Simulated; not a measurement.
G0W0 rungs for BiOCl (P4/nmm).

```
Bi Cl O
1.0
     3.88551    0.00000    0.00000
     0.00000    3.88551    0.00000
     0.00000    0.00000    7.34890
Bi Cl O
2 2 2
Direct
  0.50000 0.00000 0.32904
  0.00000 0.50000 0.67096
  0.00000 0.50000 0.14720
  0.50000 0.00000 0.85280
  0.00000 0.00000 0.50000
  0.50000 0.50000 0.50000
```

The cell and positions come from the Crystallography Open Database and are kept as given unless a step says otherwise. Spin-orbit coupling is left out unless a run names it. PAW set soft_2, made with PBE.

Runs so far (start LDA, default PAW files, 4×4×2 mesh). Times are wall times on 1 × NVIDIA H100 80GB HBM3 (shared by 3 runs) with 3 threads of AMD EPYC 7R13 (Zen 3), shared host, good to a factor of about two.

```csv
bands summed,cutoff (eV),gap on the mesh (eV),time
172,69,3.506,5.4 s
436,138,3.656,12 s
```

**Question.** What should the next rung give, with 906 bands and screening to 230 eV, and where is the limit?

The error falls about as one over the bands when the cutoff rises with them. A line through the two highest rungs given predicts 3.707 eV; the run gave 3.799 eV, a miss of 0.092 eV, so the law fails here: the steps don't follow it yet. The two highest rungs put the limit near 3.932 eV, the pair below near 3.754 eV; neither can be trusted until a further rung is run.

Gaps are over the mesh's points; an edge off the mesh would be missed. Limits: not at the basis limit; no spin-orbit coupling; coarse k mesh.

[Paths, hosts, dates, memory and timing lines, banners, echoed tables and standing remarks are left out of the program output.]

[Logs are printed without paths, hosts, clocks, repeated set-up lines and the standing remarks that a program may print on its own settings, such as how far it seeks lower states.]

[Runs of the session that timed out or met a known fault of the program may be left out.]

[Cells called generated may have been cut or substituted from an entry of the Crystallography Open Database or the Materials Project.]

[Hosts, paths, dates, database ids (printed as entryN), source tags and the programs' standing remarks are cut or masked in the printed files.]
